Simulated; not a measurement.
# 7Li NMR of paramagnetic Li2VPO4F

How far does V shift the 7Li, 31P and 19F resonances of Li2VPO4F at 320 K?

Calculated with an electronic-structure code; DFT, PBEsol+U, plane-wave PAW, default files (PAW set soft_2), collinear spin, scalar-relativistic.

## (1) Starting point

The cell holds 18 atoms: 2 V, 2 P, 2 F, 8 O and 4 Li. Its edges and angles: a = 5.423 Å, b = 5.438 Å, c = 7.448 Å, α = 106.9°, β = 106.8°, γ = 95.3°.

The cell is a computed entry of the Materials Project; it need not be the form that is stable at ambient conditions. The atoms were relaxed beforehand at this level of theory at fixed cell, with all moments parallel.

## (2) All moments parallel

With all V moments parallel, the spin density at each nucleus is that of the fully magnetised paramagnet. A Hubbard U holds the open shell closer to the ion than the plain functional does, which changes how much spin reaches the ligands.

Input file input.yaml:

```yaml
crystal:
  lattice:
    - [5.423304, 0.0, 0.0]
    - [-0.49994, 5.415408, 0.0]
    - [-2.147673, -2.377508, 6.723831]
  atoms:
    - { symbol: V, position: [-0.001500737, -0.0020957043, 0.4862428327], spin: 3.0 }
    - { symbol: V, position: [1.0020603924, -0.0016510258, 0.9843892259], spin: 3.0 }
    - { symbol: P, position: [0.3593033991, 0.6454355942, 0.2304832656] }
    - { symbol: P, position: [0.634167596, 0.3490433294, 0.7349303726] }
    - { symbol: F, position: [0.1198378367, 0.8609566185, 0.7306062907] }
    - { symbol: F, position: [0.8759807514, 0.1419397381, 0.239831409] }
    - { symbol: O, position: [0.2892526404, 0.3540709876, 0.0978517842] }
    - { symbol: O, position: [0.3420218296, 0.3028955374, 0.6081129807] }
    - { symbol: O, position: [0.7198290379, 0.6340924769, 0.8870821189] }
    - { symbol: O, position: [0.6814676808, 0.1664751792, 0.8633232024] }
    - { symbol: O, position: [0.3313667651, 0.8473469278, 0.1171389729] }
    - { symbol: O, position: [0.6546276554, 0.6874557068, 0.3522764687] }
    - { symbol: O, position: [0.7959270706, 0.2998231775, 0.5904043084] }
    - { symbol: O, position: [0.1688412063, 0.6864828308, 0.3535499102] }
    - { symbol: Li, position: [0.5428373333, 0.2126851452, 0.3061098666] }
    - { symbol: Li, position: [0.0827671042, 0.518816542, 0.545757629] }
    - { symbol: Li, position: [0.8029180375, 0.4916375291, 0.1339485335] }
    - { symbol: Li, position: [0.4666624003, 0.8767064097, 0.8965498278] }
magnetization:
  spin_polarized: true
kpoints:
  mp_grid: { grid: [4, 4, 3] }
scf:
  lower_state_search: "off"
  occupations: { method: fermi_dirac, width: 0.02 }
hamiltonian:
  xc: pbesol
  hubbard: [{ species: V, l: d, u_eff: 3.25 }]
output:
  efg:
    contact_densities: true
    quadrupole_moments_barn: { V: -0.052, O: -0.02558, Li: -0.0401 }
  forces: false
  write_density: true
  write_potential: true
  elf: true
  volumetric_format: npy
```

The run is started by

```bash
> dft run input.yaml --threads 4 --pin off --max-ram 16384MiB --backend cpu --events-out ev --progress --plain --runs-dir out
```

Numbers of over 12 decimals in the logs are rounded to 6 here.

Output:

```text
[a pick of lines, long numbers rounded; other set-up, energy and force rows are left out]
Functional definition: PBEsol
Crystal: 18 atoms, lattice volume = 197.475 Å³
Basis set: ecut = 420 eV, 3861 PW (Γ)
Symmetry: 1 space group operations
Magnetic group: BNS 1.1 (UNI 1), of the structure as read, at distance tolerance 5.8e-5 Å
k-points: 26 of 48 (time reversal used)
Functional: x = pbesol(κ = 0.804, μ = 0.123457), c = pbesol(β = 0.046)
SCF iter   1: F=—  HF=-14183.520650 eV  |F-HF|=—  |Δ(HF+E_count)|=         —  Δρ=2.02e-1 (↑2.02e-1 ↓9.81e-2)  dr2=2.07e2  dr2_m=5.73e0  M=6.439 μB ∫|m|=9.591 μB  β_m=0.30  ethr=3.10e-3  ⟨swp⟩=6.8  Hψ=17340  notcnv=0  defer=96
preconditioner: auto → Kerker (q_TF=auto, 2.475 Å⁻¹)  [metal: Δε(μ)=0.007 eV  Ē_g=13.747 eV  σ=0.020 eV  W_gap=0.09  n_scr=46 (ndim 8)  ℏωp=24.5 eV  f_vac=0.004  D(μ)=6.66/eV (n_scr^D=46)]
SCF iter   2: F=—  HF=-14163.694801 eV  |F-HF|=—  |Δ(HF+E_count)|=    1.98e1  Δρ=4.93e-2 (↑4.93e-2 ↓3.54e-2)  dr2=1.12e1  dr2_m=5.60e-1  M=6.000 μB ∫|m|=6.755 μB  β_m=0.30  ethr=3.10e-3  ⟨swp⟩=4.1  Hψ=9984  notcnv=0  defer=656
preconditioner: auto → Resta (q_TF=auto, 2.475 Å⁻¹)  ε∞=3.8  [insulator: Δε(μ)=0.917 eV  Ē_g=14.177 eV  σ=0.020 eV  W_gap=1.00  n_scr=46 (ndim 8)  ℏωp=23.9 eV  f_vac=0.003  D(μ)=0.00/eV (n_scr^D=0)  ε∞_Penn≈3.8]
SCF iter   3: F=—  HF=-14162.981714 eV  |F-HF|=—  |Δ(HF+E_count)|=   7.13e-1  Δρ=3.22e-2 (↑3.22e-2 ↓2.08e-2)  dr2=4.02e0  dr2_m=3.46e-1  M=6.000 μB ∫|m|=6.565 μB  β_m=0.30  ethr=3.10e-3  ⟨swp⟩=2.5  Hψ=7257  notcnv=0  defer=717
SCF iter   4: F=—  HF=-14162.935059 eV  |F-HF|=—  |Δ(HF+E_count)|=   4.67e-2  Δρ=1.71e-2 (↑1.71e-2 ↓1.32e-2)  dr2=5.89e-1  dr2_m=2.24e-1  M=6.000 μB ∫|m|=6.429 μB  β_m=0.30  ethr=3.10e-3  ⟨swp⟩=3.3  Hψ=7172  notcnv=0  defer=735
SCF iter   5: F=—  HF=-14163.378068 eV  |F-HF|=—  |Δ(HF+E_count)|=   4.43e-1  Δρ=1.33e-2 (↑1.33e-2 ↓8.64e-3)  dr2=2.93e-1  dr2_m=1.36e-1  M=6.000 μB ∫|m|=6.359 μB  β_m=0.65  ethr=5.35e-4  ⟨swp⟩=3.2  Hψ=4635  notcnv=0  defer=745
SCF iter   6: F=—  HF=-14163.985930 eV  |F-HF|=—  |Δ(HF+E_count)|=   6.08e-1  Δρ=4.30e-3 (↑3.48e-3 ↓4.30e-3)  dr2=7.25e-2  dr2_m=1.31e-3  M=6.000 μB ∫|m|=6.236 μB  β_m=0.59  ethr=2.66e-4  ⟨swp⟩=4.7  Hψ=7180  notcnv=0  defer=742
SCF iter   7: F=—  HF=-14163.975403 eV  |F-HF|=—  |Δ(HF+E_count)|=   1.05e-2  Δρ=8.84e-4 (↑8.84e-4 ↓7.60e-4)  dr2=5.85e-3  dr2_m=3.17e-4  M=6.000 μB ∫|m|=6.215 μB  β_m=0.79  ethr=6.59e-5  ⟨swp⟩=4.1  Hψ=7136  notcnv=0  defer=725
SCF iter   8: F=—  HF=-14163.980834 eV  |F-HF|=—  |Δ(HF+E_count)|=   5.43e-3  Δρ=3.90e-4 (↑3.74e-4 ↓3.90e-4)  dr2=1.25e-3  dr2_m=2.28e-5  M=6.000 μB ∫|m|=6.208 μB  β_m=0.85  ethr=5.32e-6  ⟨swp⟩=3.4  Hψ=6191  notcnv=0  defer=705
SCF iter   9: F=—  HF=-14163.981856 eV  |F-HF|=—  |Δ(HF+E_count)|=   1.02e-3  Δρ=2.78e-4 (↑2.78e-4 ↓2.56e-4)  dr2=3.88e-4  dr2_m=7.27e-6  M=6.000 μB ∫|m|=6.206 μB  β_m=0.75  ethr=1.13e-6  ⟨swp⟩=2.4  Hψ=5877  notcnv=0  defer=705
SCF iter  10: F=—  HF=-14163.981920 eV  |F-HF|=—  |Δ(HF+E_count)|=   6.40e-5  Δρ=6.94e-5 (↑6.94e-5 ↓4.17e-5)  dr2=1.41e-5  dr2_m=2.19e-6  M=6.000 μB ∫|m|=6.205 μB  β_m=0.87  ethr=3.53e-7  ⟨swp⟩=2.4  Hψ=5652  notcnv=0  defer=705
SCF iter  11: F=—  HF=-14163.982010 eV  |F-HF|=—  |Δ(HF+E_count)|=   9.00e-5  Δρ=4.18e-5 (↑4.18e-5 ↓2.59e-5)  dr2=4.52e-6  dr2_m=4.27e-7  M=6.000 μB ∫|m|=6.206 μB  β_m=0.94  ethr=1.28e-8  ⟨swp⟩=2.9  Hψ=6790  notcnv=0  defer=705
SCF iter  12: F=—  HF=-14163.982015 eV  |F-HF|=—  |Δ(HF+E_count)|=   4.72e-6  Δρ=3.07e-5 (↑3.07e-5 ↓2.24e-5)  dr2=2.60e-6  dr2_m=1.76e-7  M=6.000 μB ∫|m|=6.206 μB  β_m=0.90  ethr=4.11e-9  ⟨swp⟩=2.1  Hψ=6019  notcnv=0  defer=705
SCF iter  13: F=—  HF=-14163.982017 eV  |F-HF|=—  |Δ(HF+E_count)|=   1.54e-6  Δρ=1.17e-5 (↑1.17e-5 ↓6.66e-6)  dr2=2.96e-7  dr2_m=4.82e-8  M=6.000 μB ∫|m|=6.206 μB  β_m=0.95  ethr=2.36e-9  ⟨swp⟩=2.3  Hψ=5816  notcnv=0  defer=705
SCF iter  14: F=—  HF=-14163.982017 eV  |F-HF|=—  |Δ(HF+E_count)|=   6.41e-7  Δρ=7.90e-6 (↑7.90e-6 ↓5.07e-6)  dr2=1.65e-7  dr2_m=1.89e-8  M=6.000 μB ∫|m|=6.206 μB  β_m=0.98  ethr=9.09e-11  ⟨swp⟩=14.8  Hψ=20423  notcnv=0
iter 15 met the thresholds in force, and the SCF goes on: an eigenvalue changes by 0.19 meV, over its tolerance of 0.07 meV (output.eigenvalues, Limitations)
SCF iter  15: F=-14163.982018 eV  HF=-14163.982018 eV  |F-HF|=7.74e-9  |Δ(HF+E_count)|=   2.99e-7  Δρ=3.26e-6 (↑3.26e-6 ↓2.07e-6)  dr2=3.68e-8  dr2_m=2.43e-9  M=6.000 μB ∫|m|=6.206 μB  β_m=0.99  ethr=9.09e-11  ⟨swp⟩=3.6  Hψ=9416  notcnv=0
SCF iter  16: F=-14163.982018 eV  HF=-14163.982018 eV  |F-HF|=1.19e-8  |Δ(HF+E_count)|=   3.35e-8  Δρ=1.88e-6 (↑1.88e-6 ↓1.73e-6)  dr2=1.62e-8  dr2_m=2.98e-10  M=6.000 μB ∫|m|=6.206 μB  ethr=3.34e-11  ⟨swp⟩=1.8  Hψ=10919  notcnv=0
SCF 1 converged in 16 iterations: F = -14163.982018 eV  dr2 = 1.62e-8
SCF converged after 16 iterations
an eigenvalue changed by more than its tolerance at an iteration that met the thresholds in force, so the SCF went on 1 time: the last check found none over its tolerance
Magnetization: 6.0000 μB (58.0000 up, 52.0000 down)
Absolute magnetization: 6.2085 μB (∫|ρ↑−ρ↓|, with the PAW one-centre terms)
Per-site moments (μB) at R_I (Å): [(2.256850, 0.874034), (2.259265, 0.875069), (0.00444927, 0.637953), (0.00413068, 0.637867), (0.00661436, 0.787094), (0.00672507, 0.844116), (-0.00253093, 0.637953), (-0.00232345, 0.637867), (-0.00170241, 0.644816), (-0.000708742, 0.642327), (-0.00190144, 0.644136), (-0.00387294, 0.640953), (-0.000907028, 0.641683), (-0.000930452, 0.642516), (0.000911016, 0.844116), (0.00162891, 0.790992), (0.00111663, 0.858137), (0.00131109, 0.787094)]
Free energy (F): -14163.982018 eV
Fermi energy:    7.833484 eV
--- PAW observables at the nuclei: V_zz in 10²¹ V/m², potentials from the cell's mean, atoms counted from 1 ---
  atom   1  V  V_zz =    +2.588727   η = 0.1907   by run symmetry: allowed   C_q = -3.2549 MHz
            electrostatic potential = -2688.095779 V   contact ρ = 65824.022470 e/Å³   contact ρ_s (e/Å³): all electrons -2.662330, valence +1.806426
  atom   2  V  V_zz =    +2.554951   η = 0.6245   by run symmetry: allowed   C_q = -3.2125 MHz
            electrostatic potential = -2688.053661 V   contact ρ = 65823.916787 e/Å³   contact ρ_s (e/Å³): all electrons -2.681025, valence +1.790368
  atom   3  P  V_zz =    +1.227865   η = 0.2093   by run symmetry: allowed
            electrostatic potential = -1488.927038 V   contact ρ = 15949.950591 e/Å³   contact ρ_s (e/Å³): all electrons +0.288682, valence +0.282994
  atom   4  P  V_zz =    +0.638091   η = 0.9273   by run symmetry: allowed
            electrostatic potential = -1488.846503 V   contact ρ = 15949.865831 e/Å³   contact ρ_s (e/Å³): all electrons +0.303430, valence +0.297327
  atom   5  F  V_zz =    -4.989649   η = 0.8205   by run symmetry: allowed
            electrostatic potential = -735.932256 V   contact ρ = 3108.100506 e/Å³   contact ρ_s (e/Å³): all electrons -0.092370, valence -0.081414
  atom   6  F  V_zz =    -5.016053   η = 0.6069   by run symmetry: allowed
            electrostatic potential = -736.039308 V   contact ρ = 3108.710176 e/Å³   contact ρ_s (e/Å³): all electrons -0.064319, valence -0.055506
  atom   7  O  V_zz =    +8.983565   η = 0.1063   by run symmetry: allowed   C_q = -5.5565 MHz
            electrostatic potential = -620.089670 V   contact ρ = 2142.341495 e/Å³   contact ρ_s (e/Å³): all electrons -0.141551, valence -0.140512
  atom   8  O  V_zz =    +9.405124   η = 0.2371   by run symmetry: allowed   C_q = -5.8173 MHz
            electrostatic potential = -620.055104 V   contact ρ = 2141.831016 e/Å³   contact ρ_s (e/Å³): all electrons -0.111483, valence -0.111292
  atom   9  O  V_zz =    +9.413392   η = 0.0520   by run symmetry: allowed   C_q = -5.8224 MHz
            electrostatic potential = -619.897317 V   contact ρ = 2141.801350 e/Å³   contact ρ_s (e/Å³): all electrons -0.101029, valence -0.099697
  atom  10  O  V_zz =    +9.236434   η = 0.1166   by run symmetry: allowed   C_q = -5.7129 MHz
            electrostatic potential = -619.948499 V   contact ρ = 2141.753548 e/Å³   contact ρ_s (e/Å³): all electrons -0.102973, valence -0.099666
  atom  11  O  V_zz =    +8.945222   η = 0.0772   by run symmetry: allowed   C_q = -5.5328 MHz
            electrostatic potential = -619.819719 V   contact ρ = 2141.860397 e/Å³   contact ρ_s (e/Å³): all electrons -0.089526, valence -0.089583
  atom  12  O  V_zz =    +8.843904   η = 0.1164   by run symmetry: allowed   C_q = -5.4701 MHz
            electrostatic potential = -619.985088 V   contact ρ = 2142.337732 e/Å³   contact ρ_s (e/Å³): all electrons -0.117713, valence -0.120783
  atom  13  O  V_zz =    +9.233408   η = 0.1598   by run symmetry: allowed   C_q = -5.7111 MHz
            electrostatic potential = -619.934152 V   contact ρ = 2141.746047 e/Å³   contact ρ_s (e/Å³): all electrons -0.088944, valence -0.086646
  atom  14  O  V_zz =    +9.031504   η = 0.0807   by run symmetry: allowed   C_q = -5.5862 MHz
            electrostatic potential = -619.864038 V   contact ρ = 2141.882126 e/Å³   contact ρ_s (e/Å³): all electrons -0.095549, valence -0.093123
  atom  15  Li V_zz =    -0.173101   η = 0.6348   by run symmetry: allowed   C_q = +0.1678 MHz
            electrostatic potential = -167.620765 V   contact ρ = 92.903140 e/Å³   contact ρ_s (e/Å³): all electrons +0.004320, valence +0.004221
  atom  16  Li V_zz =    +0.140713   η = 0.9288   by run symmetry: allowed   C_q = -0.1364 MHz
            electrostatic potential = -168.093842 V   contact ρ = 92.968795 e/Å³   contact ρ_s (e/Å³): all electrons +0.002269, valence +0.002316
  atom  17  Li V_zz =    -0.139208   η = 0.4365   by run symmetry: allowed   C_q = +0.1350 MHz
            electrostatic potential = -167.563718 V   contact ρ = 92.891587 e/Å³   contact ρ_s (e/Å³): all electrons +0.003875, valence +0.003769
  atom  18  Li V_zz =    +0.189458   η = 0.6068   by run symmetry: allowed   C_q = -0.1837 MHz
            electrostatic potential = -168.108671 V   contact ρ = 92.987978 e/Å³   contact ρ_s (e/Å³): all electrons +0.001818, valence +0.001826
--- Band table (eV; the first three rows and the last of 52) ---
  k-point 0 ↑: bands = ["-57.2382", "-57.2044", "-38.3999", "-38.3511", "-37.9579", "-37.9486", "-31.3300", "-31.3036", "-31.2417", "-31.2137", "-31.2007", "-31.1696", "-17.5257", "-17.2729", "-15.6867", "-15.5330", "-13.2831", "-13.1896", "-13.1739", "-13.0087", "-12.9294", "-12.8562", "-3.6223", "-3.2015", "-1.6213", "-1.0809", "-0.9740", "-0.9153", "-0.4430", "-0.3543", "-0.1522", "0.4611", "0.5647", "0.6673", "0. [...]
  k-point 1 ↑: bands = ["-57.2382", "-57.2044", "-38.3999", "-38.3511", "-37.9580", "-37.9485", "-31.3262", "-31.3064", "-31.2417", "-31.2118", "-31.2031", "-31.1701", "-17.5149", "-17.2812", "-15.6635", "-15.5657", "-13.2564", "-13.1922", "-13.1746", "-13.0119", "-12.9291", "-12.8654", "-3.5767", "-3.3763", "-1.3858", "-1.1301", "-0.8407", "-0.7875", "-0.5783", "-0.4909", "0.0183", "0.2931", "0.4663", "0.6027", "0.7 [...]
  k-point 2 ↑: bands = ["-57.2382", "-57.2043", "-38.3999", "-38.3511", "-37.9577", "-37.9482", "-31.3300", "-31.3034", "-31.2417", "-31.2137", "-31.2007", "-31.1696", "-17.5248", "-17.2707", "-15.6603", "-15.5416", "-13.2833", "-13.2233", "-13.1715", "-13.0337", "-12.9395", "-12.8415", "-3.4402", "-3.1939", "-1.5087", "-1.0756", "-0.8871", "-0.7727", "-0.6744", "-0.4813", "0.0049", "0.3978", "0.4100", "0.6210", "0.7 [...]
  k-point 25 ↓: bands = ["-54.6178", "-54.5849", "-38.3981", "-38.3494", "-37.9550", "-37.9456", "-28.7846", "-28.7695", "-28.6532", "-28.6080", "-28.5760", "-28.5364", "-17.4792", "-17.2481", "-15.5746", "-15.5186", "-13.3151", "-13.2657", "-13.1736", "-13.0772", "-12.9905", "-12.7600", "-2.9186", "-2.6931", "-1.2147", "-1.0594", "-0.9508", "-0.8113", "-0.4428", "-0.1473", "0.2728", "0.3785", "0.6332", "0.6725", "0. [...]
Occupation matrices written to <dir>
```

The job ended after 38 s (4 threads of Arm Neoverse V2, shared host; peak memory 1.1 GiB).

The cell holds 6.00 μB on 2 V, so S = 1.50. The contact field is B = (2μ₀/3) μB ρ_s, 7.769 T for 1 e/Å³, and A_iso = γB/(2πS) sums over all ions. The valence part leaves out the polarisation of the shells that the files keep in the core (H has none; for Li and Na most or all inner electrons count as valence):

```tsv
site	atom	atoms in cell	links to V	field (T)	valence part (T)	A_iso (MHz)
Li(1)	15	1	4 V through links of 90 to 94° (4) and 138 to 140° (2)	0.0336	0.0328	0.370
Li(2)	16	1	4 V through links of 72° (1), 81 to 89° (4) and 130 to 133° (2)	0.0176	0.0180	0.194
Li(3)	17	1	4 V through links of 85 to 91° (4), 106° (1) and 148° (1)	0.0301	0.0293	0.332
Li(4)	18	1	3 V through links of 83 to 91° (4) and 129° (1)	0.0141	0.0142	0.156
P(1)	3	1	4 V through links of 132 to 139° (3) and 145° (1)	2.24	2.20	25.8
P(2)	4	1	4 V through links of 135 to 143° (4)	2.36	2.31	27.1
F(1)	5	1	bonded to 2 V at 2.12 Å	-0.718	-0.633	-19.2
F(2)	6	1	bonded to 2 V at 2.16 Å	-0.500	-0.431	-13.4
O(1)	7	1	bonded to 1 V at 2.15 Å	-1.10	-1.09	4.23
O(2)	8	1	bonded to 1 V at 2.15 Å	-0.866	-0.865	3.33
O(3)	9	1	bonded to 1 V at 2.18 Å	-0.785	-0.775	3.02
O(4)	10	1	bonded to 1 V at 2.13 Å	-0.800	-0.774	3.08
O(5)	11	1	bonded to 1 V at 2.14 Å	-0.696	-0.696	2.68
O(6)	12	1	bonded to 1 V at 2.17 Å	-0.915	-0.938	3.52
O(7)	13	1	bonded to 1 V at 2.14 Å	-0.691	-0.673	2.66
O(8)	14	1	bonded to 1 V at 2.13 Å	-0.742	-0.724	2.86
```

Spin density in the ac plane at fractional y = 0.847, with atoms of F and O and Li within 0.2 Å of it.

Ten even steps from '_' (-0.04 e/Å³) to '@' (0.45 e/Å³), each cell a mean:
```
@@++::..______________......==
##--....______________....::++
::..__________________..::--==
..____________________....::..
______..______________........
______________________________
______________________________
..________________________....
::......________________....::
**--....______________....--**
%%::..________________....::@@
--..____________________..::##
::..__________________....--==
....__________________....::::
..______________________......
______________________________
....________________________..
....______________________....
--::..__________________....::
++--..________________....::==
```
Columns run along a (5.4 Å), rows up along c (7.4 Å). Atoms in or near the plane, at fractional coordinates: F at (0.12, 0.73), O at (0.33, 0.12), Li at (0.47, 0.90).

(Part 1 of 2 ends here.)

[Logs are printed without paths, hosts, clocks, repeated set-up lines and the standing remarks that a program may print on its own settings, such as how far it seeks lower states.]

[Hosts, paths, dates, database ids (printed as entryN), source tags and the programs' standing remarks are cut or masked in the printed files.]
